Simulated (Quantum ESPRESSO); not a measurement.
# BiClO (P4/nmm): phonons by level of theory, part 2 of 6

Wanted: the same phonon run on BiClO (P4/nmm) at several levels.

Quantum ESPRESSO 7.5; DFT LDA, scalar-relativistic, plane waves, PseudoDojo norm-conserving pseudopotentials.

So far. Step 2 (A first look): A gap of 2.5 eV opens on this mesh, so the crystal is taken as an insulator; the start stands at -2.8 GPa. Step 4 (Self-consistent run for the response): The cell stands at -0.014 GPa, close enough for phonons.

### Step 5. Zone-centre response

At q = 0 one unit cell holds all displacements; symmetry groups them into irreducible representations that are solved one by one. The response to a field gives ε∞ and the Born charges, which polar modes need.

Contents of ph.in:

```
phonons
&INPUTPH
  prefix = 'x'
  outdir = './tmp'
  fildyn = 'g.dyn'
  tr2_ph = 1.0d-18
  epsil  = .true.
/
0.000000000000 0.000000000000 0.000000000000
```

Started as:

```
$ OMP_NUM_THREADS=1 mpirun -n 8 ph.x -nk 8 -in ph.in > ph.out
```

The log of the run:

```text
[banners, grids, parts of the stress and lines that vanish by symmetry left out]
[banner, memory and clock lines left out]
Program PHONON v.7.5

     ./tmp/x.save/

     IMPORTANT: XC functional enforced from input :
     Exchange-correlation= PW
                           (   1   4   0   0   0   0   0)
     Any further DFT definition will be discarded
     Please, verify this is what you really want

     G-vector sticks info

     Reading collected, re-writing distributed wavefunctions in ./tmp/

     Number and degeneracy of irreps per q-point
       N         xq(1)         xq(2)         xq(3)   N irreps
       1   0.000000000   0.000000000   0.000000000      12
        1   1   1   2   2   2   1   1   1   2   2   2

     Calculation of q =    0.0000000   0.0000000   0.0000000

     phonons

     bravais-lattice index     =            0
     lattice parameter (alat)  =       7.2836  a.u.
     unit-cell volume          =     719.1898 (a.u.)^3
     number of atoms/cell      =            6
     number of atomic types    =            3
     kinetic-energy cut-off    =      84.0000  Ry
     charge density cut-off    =     336.0000  Ry
     convergence threshold     =      1.0E-18
     beta                      =       0.7000
     number of iterations used =            4
     Exchange-correlation= PW
                           (   1   4   0   0   0   0   0)

     celldm(1)=    7.28355  celldm(2)=    0.00000  celldm(3)=    0.00000
     celldm(4)=    0.00000  celldm(5)=    0.00000  celldm(6)=    0.00000

     crystal axes: (cart. coord. in units of alat)
               a(1) = (  1.0000  0.0000  0.0000 )
               a(2) = (  0.0000  1.0000  0.0000 )
               a(3) = (  0.0000  0.0000  1.8613 )

     reciprocal axes: (cart. coord. in units 2 pi/alat)
               b(1) = (  1.0000  0.0000  0.0000 )
               b(2) = (  0.0000  1.0000  0.0000 )
               b(3) = (  0.0000  0.0000  0.5373 )

     Atoms inside the unit cell:

     Cartesian axes

     site n.  atom      mass           positions (alat units)
        1  Bi    208.9804   tau(    1) = (    0.50000    0.00000    0.60485  )
        2  Bi    208.9804   tau(    2) = (    0.00000    0.50000    1.25644  )
        3  Cl     35.4500   tau(    3) = (    0.00000    0.50000    0.26891  )
        4  Cl     35.4500   tau(    4) = (    0.50000    0.00000    1.59238  )
        5  O      15.9990   tau(    5) = (    0.00000    0.00000    0.93065  )
        6  O      15.9990   tau(    6) = (    0.50000    0.50000    0.93065  )

     Computing dynamical matrix for
                    q = (   0.0000000   0.0000000   0.0000000 )

     17 Sym.Ops. (with q -> -q+G )

     G cutoff =  451.5084  (  74743 G-vectors)     FFT grid: ( 48, 48, 80)
     number of k points=    12
                       cart. coord. in units 2pi/alat
        k(    1) = (   0.0000000   0.0000000   0.0000000), wk =   0.0625000
        k(    2) = (   0.0000000   0.0000000  -0.2686309), wk =   0.0625000
        k(    3) = (   0.0000000   0.2500000   0.0000000), wk =   0.2500000
        [... further k-points left out ...]

     PseudoPot. # 1 for Bi read from file:
     ./pseudo/Bi.upf
     Pseudo is Norm-conserving + core correction, Zval = 15.0

     PseudoPot. # 2 for Cl read from file:
     ./pseudo/Cl.upf
     Pseudo is Norm-conserving + core correction, Zval =  7.0

     PseudoPot. # 3 for O  read from file:
     ./pseudo/O.upf
     Pseudo is Norm-conserving + core correction, Zval =  6.0

     Mode symmetry, D_4h(4/mmm) point group:

     Electric field:
     Dielectric constant
     Born effective charges as d Force / d E

     Atomic displacements:
     There are   12 irreducible representations

     Representation     1      1 modes -  To be done

     Representation     2      1 modes -  To be done

[...]
Representation    11      2 modes -  To be done

     Representation    12      2 modes -  To be done

     Alpha used in Ewald sum =   2.8000

     Electric Fields Calculation

      iter #   1   av.it.:   7.7
      thresh= 1.000E-02 alpha_mix =  0.700 |ddv_scf|^2 =  9.018E-07

      [... iterations left out ...]
      iter #  13   av.it.:  13.6
      thresh= 1.494E-10 alpha_mix =  0.700 |ddv_scf|^2 =  3.615E-19

     End of electric fields calculation

          Dielectric constant in cartesian axis

          (       6.945579781       0.000000000       0.000000000 )
          (       0.000000000       6.945579781       0.000000000 )
          (       0.000000000       0.000000000       5.785010643 )

          Effective charges (d Force / dE) in cartesian axis without acoustic sum rule applied (asr)

           atom    1  Bi    Mean Z*:        4.84357
      Ex  (        5.38398        0.00000        0.00000 )
      Ey  (        0.00000        5.38398        0.00000 )
      Ez  (        0.00000        0.00000        3.76276 )
           atom    2  Bi    Mean Z*:        4.84357
      Ex  (        5.38398        0.00000        0.00000 )
      Ey  (        0.00000        5.38398        0.00000 )
      Ez  (        0.00000        0.00000        3.76276 )
           atom    3  Cl    Mean Z*:       -1.91310
      Ex  (       -2.08907        0.00000        0.00000 )
      Ey  (        0.00000       -2.08907        0.00000 )
      Ez  (        0.00000        0.00000       -1.56116 )
           atom    4  Cl    Mean Z*:       -1.91310
      Ex  (       -2.08907        0.00000        0.00000 )
      Ey  (        0.00000       -2.08907        0.00000 )
      Ez  (        0.00000        0.00000       -1.56116 )
           atom    5  O     Mean Z*:       -2.96971
      Ex  (       -3.32016        0.00000        0.00000 )
      Ey  (        0.00000       -3.32016        0.00000 )
      Ez  (        0.00000        0.00000       -2.26881 )
           atom    6  O     Mean Z*:       -2.96971
      Ex  (       -3.32016        0.00000        0.00000 )
      Ey  (        0.00000       -3.32016        0.00000 )
      Ez  (        0.00000        0.00000       -2.26881 )

          Effective charges Sum: Mean:       -0.07846
             -0.05049        0.00000        0.00000
              0.00000       -0.05049        0.00000
              0.00000        0.00000       -0.13442

          Effective charges (d Force / dE) in cartesian axis with asr applied:
           atom    1  Bi    Mean Z*:        4.85665
      E*x (        5.39240        0.00000        0.00000 )
      E*y (        0.00000        5.39240        0.00000 )
      E*z (        0.00000        0.00000        3.78516 )
           atom    2  Bi    Mean Z*:        4.85665
      E*x (        5.39240        0.00000        0.00000 )
      E*y (        0.00000        5.39240        0.00000 )
      E*z (        0.00000        0.00000        3.78516 )
           atom    3  Cl    Mean Z*:       -1.90002
[...]
atom    4  Cl    Mean Z*:       -1.90002
[...]
atom    5  O     Mean Z*:       -2.95663
[...]
atom    6  O     Mean Z*:       -2.95663
[...]
Representation #   1 mode #   1

     Self-consistent Calculation

[...]
[... iterations left out ...]
[...]
End of self-consistent calculation

     Convergence has been achieved

     Representation #   2 mode #   2

     Self-consistent Calculation

[...]
End of self-consistent calculation

     Convergence has been achieved

     Representation #   3 mode #   3

[...]
Convergence has been achieved

     Representation #   4 modes #   4   5

[...]
Convergence has been achieved

     Representation #   5 modes #   6   7

[...]
Convergence has been achieved

     Representation #   6 modes #   8   9

[...]
Convergence has been achieved

     Representation #   7 mode #  10

[...]
Convergence has been achieved

     Representation #   8 mode #  11

[...]
Convergence has been achieved

     Representation #   9 mode #  12

[...]
Convergence has been achieved

     Representation #  10 modes #  13  14

[...]
Convergence has been achieved

     Representation #  11 modes #  15  16

     Self-consistent Calculation

[...]
[... iterations left out ...]
[...]
End of self-consistent calculation

     Convergence has been achieved

     Representation #  12 modes #  17  18

     Self-consistent Calculation

      iter #   1   av.it.:   8.0
      thresh= 1.000E-02 alpha_mix =  0.700 |ddv_scf|^2 =  1.080E-06

      [... iterations left out ...]
      iter #   8   av.it.:  13.7
      thresh= 8.410E-10 alpha_mix =  0.700 |ddv_scf|^2 =  9.917E-19

     End of self-consistent calculation

     Convergence has been achieved

     Number of q in the star =    1
     List of q in the star:
          1   0.000000000   0.000000000   0.000000000

          Dielectric constant in cartesian axis

          (       6.945579781       0.000000000       0.000000000 )
          (       0.000000000       6.945579781       0.000000000 )
          (       0.000000000       0.000000000       5.785010643 )

          Effective charges (d Force / dE) in cartesian axis without acoustic sum rule applied (asr)

           atom    1  Bi    Mean Z*:        4.84357
      Ex  (        5.38398        0.00000        0.00000 )
      Ey  (        0.00000        5.38398        0.00000 )
      Ez  (        0.00000        0.00000        3.76276 )
           atom    2  Bi    Mean Z*:        4.84357
      Ex  (        5.38398        0.00000        0.00000 )
      Ey  (        0.00000        5.38398        0.00000 )
      Ez  (        0.00000        0.00000        3.76276 )
           atom    3  Cl    Mean Z*:       -1.91310
      Ex  (       -2.08907        0.00000        0.00000 )
      Ey  (        0.00000       -2.08907        0.00000 )
      Ez  (        0.00000        0.00000       -1.56116 )
           atom    4  Cl    Mean Z*:       -1.91310
      Ex  (       -2.08907        0.00000        0.00000 )
      Ey  (        0.00000       -2.08907        0.00000 )
      Ez  (        0.00000        0.00000       -1.56116 )
           atom    5  O     Mean Z*:       -2.96971
      Ex  (       -3.32016        0.00000        0.00000 )
      Ey  (        0.00000       -3.32016        0.00000 )
      Ez  (        0.00000        0.00000       -2.26881 )
           atom    6  O     Mean Z*:       -2.96971
      Ex  (       -3.32016        0.00000        0.00000 )
      Ey  (        0.00000       -3.32016        0.00000 )
      Ez  (        0.00000        0.00000       -2.26881 )

          Effective charges Sum: Mean:       -0.07846
             -0.05049        0.00000        0.00000
              0.00000       -0.05049        0.00000
              0.00000        0.00000       -0.13442

          Effective charges (d Force / dE) in cartesian axis with asr applied:
           atom    1  Bi    Mean Z*:        4.85665
[...]
atom    2  Bi    Mean Z*:        4.85665
[...]
atom    3  Cl    Mean Z*:       -1.90002
[...]
atom    4  Cl    Mean Z*:       -1.90002
[...]
atom    5  O     Mean Z*:       -2.95663
      E*x (       -3.31174        0.00000        0.00000 )
      E*y (        0.00000       -3.31174        0.00000 )
      E*z (        0.00000        0.00000       -2.24641 )
           atom    6  O     Mean Z*:       -2.95663
      E*x (       -3.31174        0.00000        0.00000 )
      E*y (        0.00000       -3.31174        0.00000 )
      E*z (        0.00000        0.00000       -2.24641 )

     Diagonalizing the dynamical matrix

     q = (    0.000000000   0.000000000   0.000000000 )

 **************************************************************************
     freq (    1) =      -0.036468 [THz] =      -1.216431 [cm-1]
     freq (    2) =       0.049058 [THz] =       1.636396 [cm-1]
     freq (    3) =       0.049058 [THz] =       1.636396 [cm-1]
     freq (    4) =       2.308375 [THz] =      76.999094 [cm-1]
     freq (    5) =       2.308375 [THz] =      76.999094 [cm-1]
     freq (    6) =       3.050754 [THz] =     101.762186 [cm-1]
     freq (    7) =       3.050754 [THz] =     101.762186 [cm-1]
     freq (    8) =       3.998521 [THz] =     133.376314 [cm-1]
     freq (    9) =       4.497436 [THz] =     150.018326 [cm-1]
     freq (   10) =       4.669010 [THz] =     155.741397 [cm-1]
     freq (   11) =       4.669010 [THz] =     155.741397 [cm-1]
     freq (   12) =       5.904646 [THz] =     196.957787 [cm-1]
     freq (   13) =       9.191537 [THz] =     306.596663 [cm-1]
     freq (   14) =       9.191537 [THz] =     306.596663 [cm-1]
     freq (   15) =      12.087510 [THz] =     403.195949 [cm-1]
     freq (   16) =      13.634044 [THz] =     454.782764 [cm-1]
     freq (   17) =      13.634044 [THz] =     454.782764 [cm-1]
     freq (   18) =      14.290064 [THz] =     476.665215 [cm-1]
 **************************************************************************

     Mode symmetry, D_4h(4/mmm) point group:

     freq (   1-   1) =         -1.2  [cm-1]   --> A_2u X_4' M_4'  I
     freq (   2-   3) =          1.6  [cm-1]   --> E_u  X_5' M_5'  I
     freq (   4-   5) =         77.0  [cm-1]   --> E_g  X_5  M_5   R
     freq (   6-   7) =        101.8  [cm-1]   --> E_u  X_5' M_5'  I
     freq (   8-   8) =        133.4  [cm-1]   --> A_2u X_4' M_4'  I
     freq (   9-   9) =        150.0  [cm-1]   --> A_1g X_1  M_1   R
     freq (  10-  11) =        155.7  [cm-1]   --> E_g  X_5  M_5   R
     freq (  12-  12) =        197.0  [cm-1]   --> A_1g X_1  M_1   R
     freq (  13-  14) =        306.6  [cm-1]   --> E_u  X_5' M_5'  I
     freq (  15-  15) =        403.2  [cm-1]   --> B_1g X_2  M_2   R
     freq (  16-  17) =        454.8  [cm-1]   --> E_g  X_5  M_5   R
     freq (  18-  18) =        476.7  [cm-1]   --> A_2u X_4' M_4'  I
```

It took 11 min on 8 MPI ranks of Arm Neoverse V2, shared host; 86 min of CPU time.

This step gave:

```
miss of the charge sum rule                                       : 0.1344 e
largest acoustic frequency at the zone centre before the sum rule : 1.64 cm⁻¹
highest optical zone-centre mode (no LO-TO term)                  : 476.7 cm⁻¹
lowest optical zone-centre mode                                   : 77 cm⁻¹
mean high-frequency dielectric constant                           : 6.559
largest Born charge in size (third of the trace)                  : 4.844 e
```

Born charge (rows field, columns displacement), before the sum rule (e), principal values of the symmetric part by kind of site:

```
atom  atoms with these values    low  middle   high   mean
 Bi1                        2   3.76    5.38   5.38   4.84
 Cl3                        2  -2.09   -2.09  -1.56  -1.91
  O5                        2  -3.32   -3.32  -2.27  -2.97
```

In full for Cl3:

```
-2.09  0.00  0.00
 0.00 -2.09  0.00
 0.00  0.00 -1.56
```

High-frequency dielectric tensor:

```
6.95 0.00 0.00
0.00 6.95 0.00
0.00 0.00 5.79
```

The acoustic modes at Γ come out as far as 1.6 cm⁻¹ from zero, where they should vanish, a small numerical error; the Born charges miss their sum rule by 0.13 e, too much: mesh or cutoff is short for the field response.

### Step 6. Modes with the sum rule

A rigid shift of the crystal must cost nothing, but grids and finite bases break this; the acoustic sum rule is imposed before the matrix is diagonalised again. With Born charges the intensities follow, and the static dielectric tensor.

Contents of dynmat.in:

```
&INPUT
  fildyn = 'g.dyn'
  asr    = 'crystal'
  fileig = 'dynmat.eig'
  lperm  = .true.
/
```

Started as:

```
$ dynmat.x -in dynmat.in > dynmat.out
```

The log of the run:

```text
[banner, memory and clock lines left out]
Program DYNMAT v.7.5

     Reading Dynamical Matrix from file g.dyn
     ...Force constants read
     ...epsilon and Z* read
     Acoustic Sum Rule: || Z*(ASR) - Z*(orig)|| =    6.213687E-02
     Acoustic Sum Rule: ||dyn(ASR) - dyn(orig)||=    7.007670E-05
     A direction for q was not specified:TO-LO splitting will be absent

     Polarizability (A^3 units)
     multiply by 0.350520 for Clausius-Mossotti correction
        50.423303    0.000000    0.000000
         0.000000   50.423303    0.000000
         0.000000    0.000000   40.580742

     IR activities are in (D/A)^2/amu units

# mode   [cm-1]    [THz]      IR
    1     -0.00   -0.0000    0.0000
    2     -0.00   -0.0000    0.0000
    3      0.00    0.0000    0.0000
    4     77.00    2.3084    0.0000
    5     77.00    2.3084    0.0000
    6    101.79    3.0515   15.5461
    7    101.79    3.0515   15.5461
    8    133.37    3.9985    6.6241
    9    150.02    4.4974    0.0000
   10    155.74    4.6690    0.0000
   11    155.74    4.6690    0.0000
   12    196.96    5.9046    0.0000
   13    306.60    9.1917   28.1405
   14    306.60    9.1917   28.1405
   15    403.20   12.0875    0.0000
   16    454.78   13.6340    0.0000
   17    454.78   13.6340    0.0000
   18    476.68   14.2906   14.1753

Electronic dielectric permittivity tensor (relative, adimensional)
         6.945580    0.000000    0.000000
         0.000000    6.945580    0.000000
         0.000000    0.000000    5.785011

 ... with zone-center polar mode contributions
        42.965960    0.000000    0.000000
         0.000000   42.965960    0.000000
         0.000000    0.000000   14.485732

  6) =       3.051478 [THz] =     101.786355 [cm-1]
[end of the log left out, with the tail of the file of modes that dynmat.x writes under the same name]
```

It took 0.47 s on 1 thread.

Numbers from this step:

```yaml
mean_static_dielectric_constant: 33.47
```

Unit eigenvectors of the mass-weighted matrix after the sum rule; no LO-TO term. Modes at Γ, with each element's share of the kinetic energy:

```
mode  frequency (cm⁻¹)  symmetry  Bi %  Cl %  O %
   1               0.0  acoustic    80    14    6
   2               0.0  acoustic    80    14    6
   3               0.0  acoustic    80    14    6
   4              77.0        Eg   100     0    0
   5              77.0        Eg   100     0    0
   6             101.8        Eu    17    81    2
   7             101.8        Eu    17    81    2
   8             133.4       A2u    16    84    0
   9             150.0       A1g    77    23    0
  10             155.7        Eg     0   100    0
  11             155.7        Eg     0   100    0
  12             197.0       A1g    23    77    0
  13             306.6        Eu     3     5   92
  14             306.6        Eu     3     5   92
  15             403.2       B1g     0     0  100
  16             454.8        Eg     0     0  100
  17             454.8        Eg     0     0  100
  18             476.7       A2u     4     3   93
```

Displacements in mode 5 (77.0 cm⁻¹), the largest set to 1:
```
Bi1  1.00 -0.01  0.00
Bi2 -1.00  0.01  0.00
Cl3  0.11  0.00  0.00
Cl4 -0.11  0.00  0.00
O5   0.13  0.00  0.00
O6  -0.13  0.00  0.00
```

Displacements in mode 12 (197.0 cm⁻¹), the largest set to 1:
```
Bi1  0.00  0.00 -0.22
Bi2  0.00  0.00  0.22
Cl3  0.00  0.00  1.00
Cl4  0.00  0.00 -1.00
O5   0.00  0.00  0.00
O6   0.00  0.00  0.00
```

Degenerate modes summed, no LO-TO term. Lines of the infrared spectrum (strongest = 100):

```
position (cm⁻¹)  lines merged  label  IR intensity, relative
             77             2     Eg                     0.0
            102             2     Eu                      55
            133             1    A2u                      12
            150             1    A1g                     0.0
            156             2     Eg                     0.0
            197             1    A1g                     0.0
            307             2     Eu                     100
            403             1    B1g                     0.0
            455             2     Eg                     0.0
            477             1    A2u                      25
```

Static dielectric tensor (ions relaxed, fixed cell):

```
42.97  0.00  0.00
 0.00 42.97  0.00
 0.00  0.00 14.49
```

The rule moves no optical mode by more than 0.1 cm⁻¹.

[end of part 2 of 6]

[Host names and launcher messages were left out of these logs when they were recorded.]

[Logs are printed without paths, hosts, clocks, repeated set-up lines and the standing remarks that a program may print on its own settings, such as how far it seeks lower states.]

[Hosts, paths, dates, database ids (printed as entryN), source tags and the programs' standing remarks are cut or masked in the printed files.]
